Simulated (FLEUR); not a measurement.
Records of electronic-structure calculations.

EuSe: which magnetic order is lowest. It takes space group Fm-3m (No. 225, cubic). The conventional cell has a = 6.191 Å, b = 6.191 Å, c = 6.191 Å, α = 90.00°, β = 90.00°, γ = 90.00°. Eu has 6 Se at 3.10 Å nearest. Nearest to Se lie 6 Eu at 3.10 Å. Farther neighbours and most contacts between anions are not listed. The calculation used PBEsol with U = 6.7 eV, J = 0.7 eV on Eu f; all-electron FLAPW, Dirac cores, scalar-relativistic bands (and 1 further level or step) in FLEUR MaX-R8.1, with kmax 3.6 1/bohr, gmax 10.8 1/bohr, muffin tin radii Eu: 2.8, Se: 2.8 bohr, lmax Eu: [10, 8], Se: [10, 8], hist occupations, smearing width 0.08 eV, mixer Anderson, mixing 0.05, max iterations 130, stop 0.0001 me/bohr³, collinear spin, 6×6×3 k-mesh, double counting FLL, mesh matched on, seeded occupations whole cubic f orbitals, Hund's first rule, starting moments 7 -7 0 0 μB in one of its runs. The lowest state found is antiferromagnetic (initial antiferro q=(0,0,1/2) +-), the largest site spin moment is 6.97 μB and the next finished state is ferromagnetic, with opposed induced moments, 1.42 meV a seeded atom higher. The orbital moment on the atom of largest spin, along its spin (spin–orbit run) is -0.00676 μB and the spin plus orbital moment is Eu 6.95 μB. It took 4 runs, 5 min in all on 4 MPI ranks of Intel Xeon 6975P-C (Granite Rapids), shared host (the runs of this entry). The lowest state found is antiferromagnetic, reached from the start antiferro q=(0,0,1/2) +-, with moments up to 6.97 μB. The two lowest states lie so close that the mesh, the functional or spin–orbit coupling could swap them. This is the lowest of 3 finished starts, no proof of the ground state.

```xyz
4
Lattice="0.0000 3.0955 3.0955 3.0955 0.0000 3.0955 6.1910 6.1910 0.0000" Properties=species:S:1:pos:R:3 pbc="T T T"
Eu    0.0000    0.0000    0.0000
Eu    3.0955    3.0955    0.0000
Se    3.0955    3.0955    3.0955
Se    6.1910    6.1910    3.0955
```

Eu: parallel and opposed starts. The structure is cubic, space group Im-3m (No. 229). The conventional cell has a = 4.606 Å, b = 4.606 Å, c = 4.606 Å, α = 90.00°, β = 90.00°, γ = 90.00°. Nearest to Eu lie 8 Eu at 3.99 Å. The calculation used LDA (VWN) with U = 6 eV on Eu f; all-electron FLAPW, Dirac cores, scalar-relativistic bands (and 1 further level or step) in FLEUR MaX-R8.1, with kmax 3.6 1/bohr, gmax 10.8 1/bohr, muffin tin radii Eu: 2.8 bohr, lmax Eu: [10, 8], hist occupations, smearing width 0.03 eV, mixer Anderson, mixing 0.05, max iterations 130, stop 0.0001 me/bohr³, collinear spin, 8×8×8 k-mesh, double counting FLL, mesh matched on, seeded occupations whole cubic f orbitals, Hund's first rule, starting moments 7 μB in one of its runs. The lowest state found is ferromagnetic (initial ferro +). The largest site spin moment is 7.01 μB. The next finished state is antiferromagnetic, 4.03 meV a seeded atom higher and the orbital moment on the atom of largest spin, along its spin (spin–orbit run) is -0.00969 μB. The spin plus orbital moment is Eu 7.00 μB. It took 4 runs, 77 s in all on 4 MPI ranks of Intel Xeon 6975P-C (Granite Rapids), shared host (the runs of this entry). The lowest state found is ferromagnetic, reached from the start ferro +, with moments up to 7.01 μB. The next finished state costs 4.0 meV a seeded atom. The database entry behind the starting cell differs from later determinations by our own check (about 0.5 % long). The run is spin-polarised, with a total moment of 7.25 μB a cell. Only 3 starts were tried; other patterns of signs, canted and longer-period orders were not.

```xyz
1
Lattice="-2.3030 2.3030 2.3030 2.3030 -2.3030 2.3030 2.3030 2.3030 -2.3030" Properties=species:S:1:pos:R:3 pbc="T T T"
Eu    0.0000    0.0000    0.0000
```

[Logs and program files are shortened in this print: banners, set-up blocks, solver, clock and traceback lines can be left out without a mark of their own.]

[Logs are printed without paths, hosts, clocks, repeated set-up lines and the standing remarks that a program may print on its own settings, such as how far it seeks lower states.]

[Hosts, paths, dates, database ids (printed as entryN), source tags and the programs' standing remarks are cut or masked in the printed files.]

[Where a cell is said to come from a database of computed structures, the database is the Materials Project.]
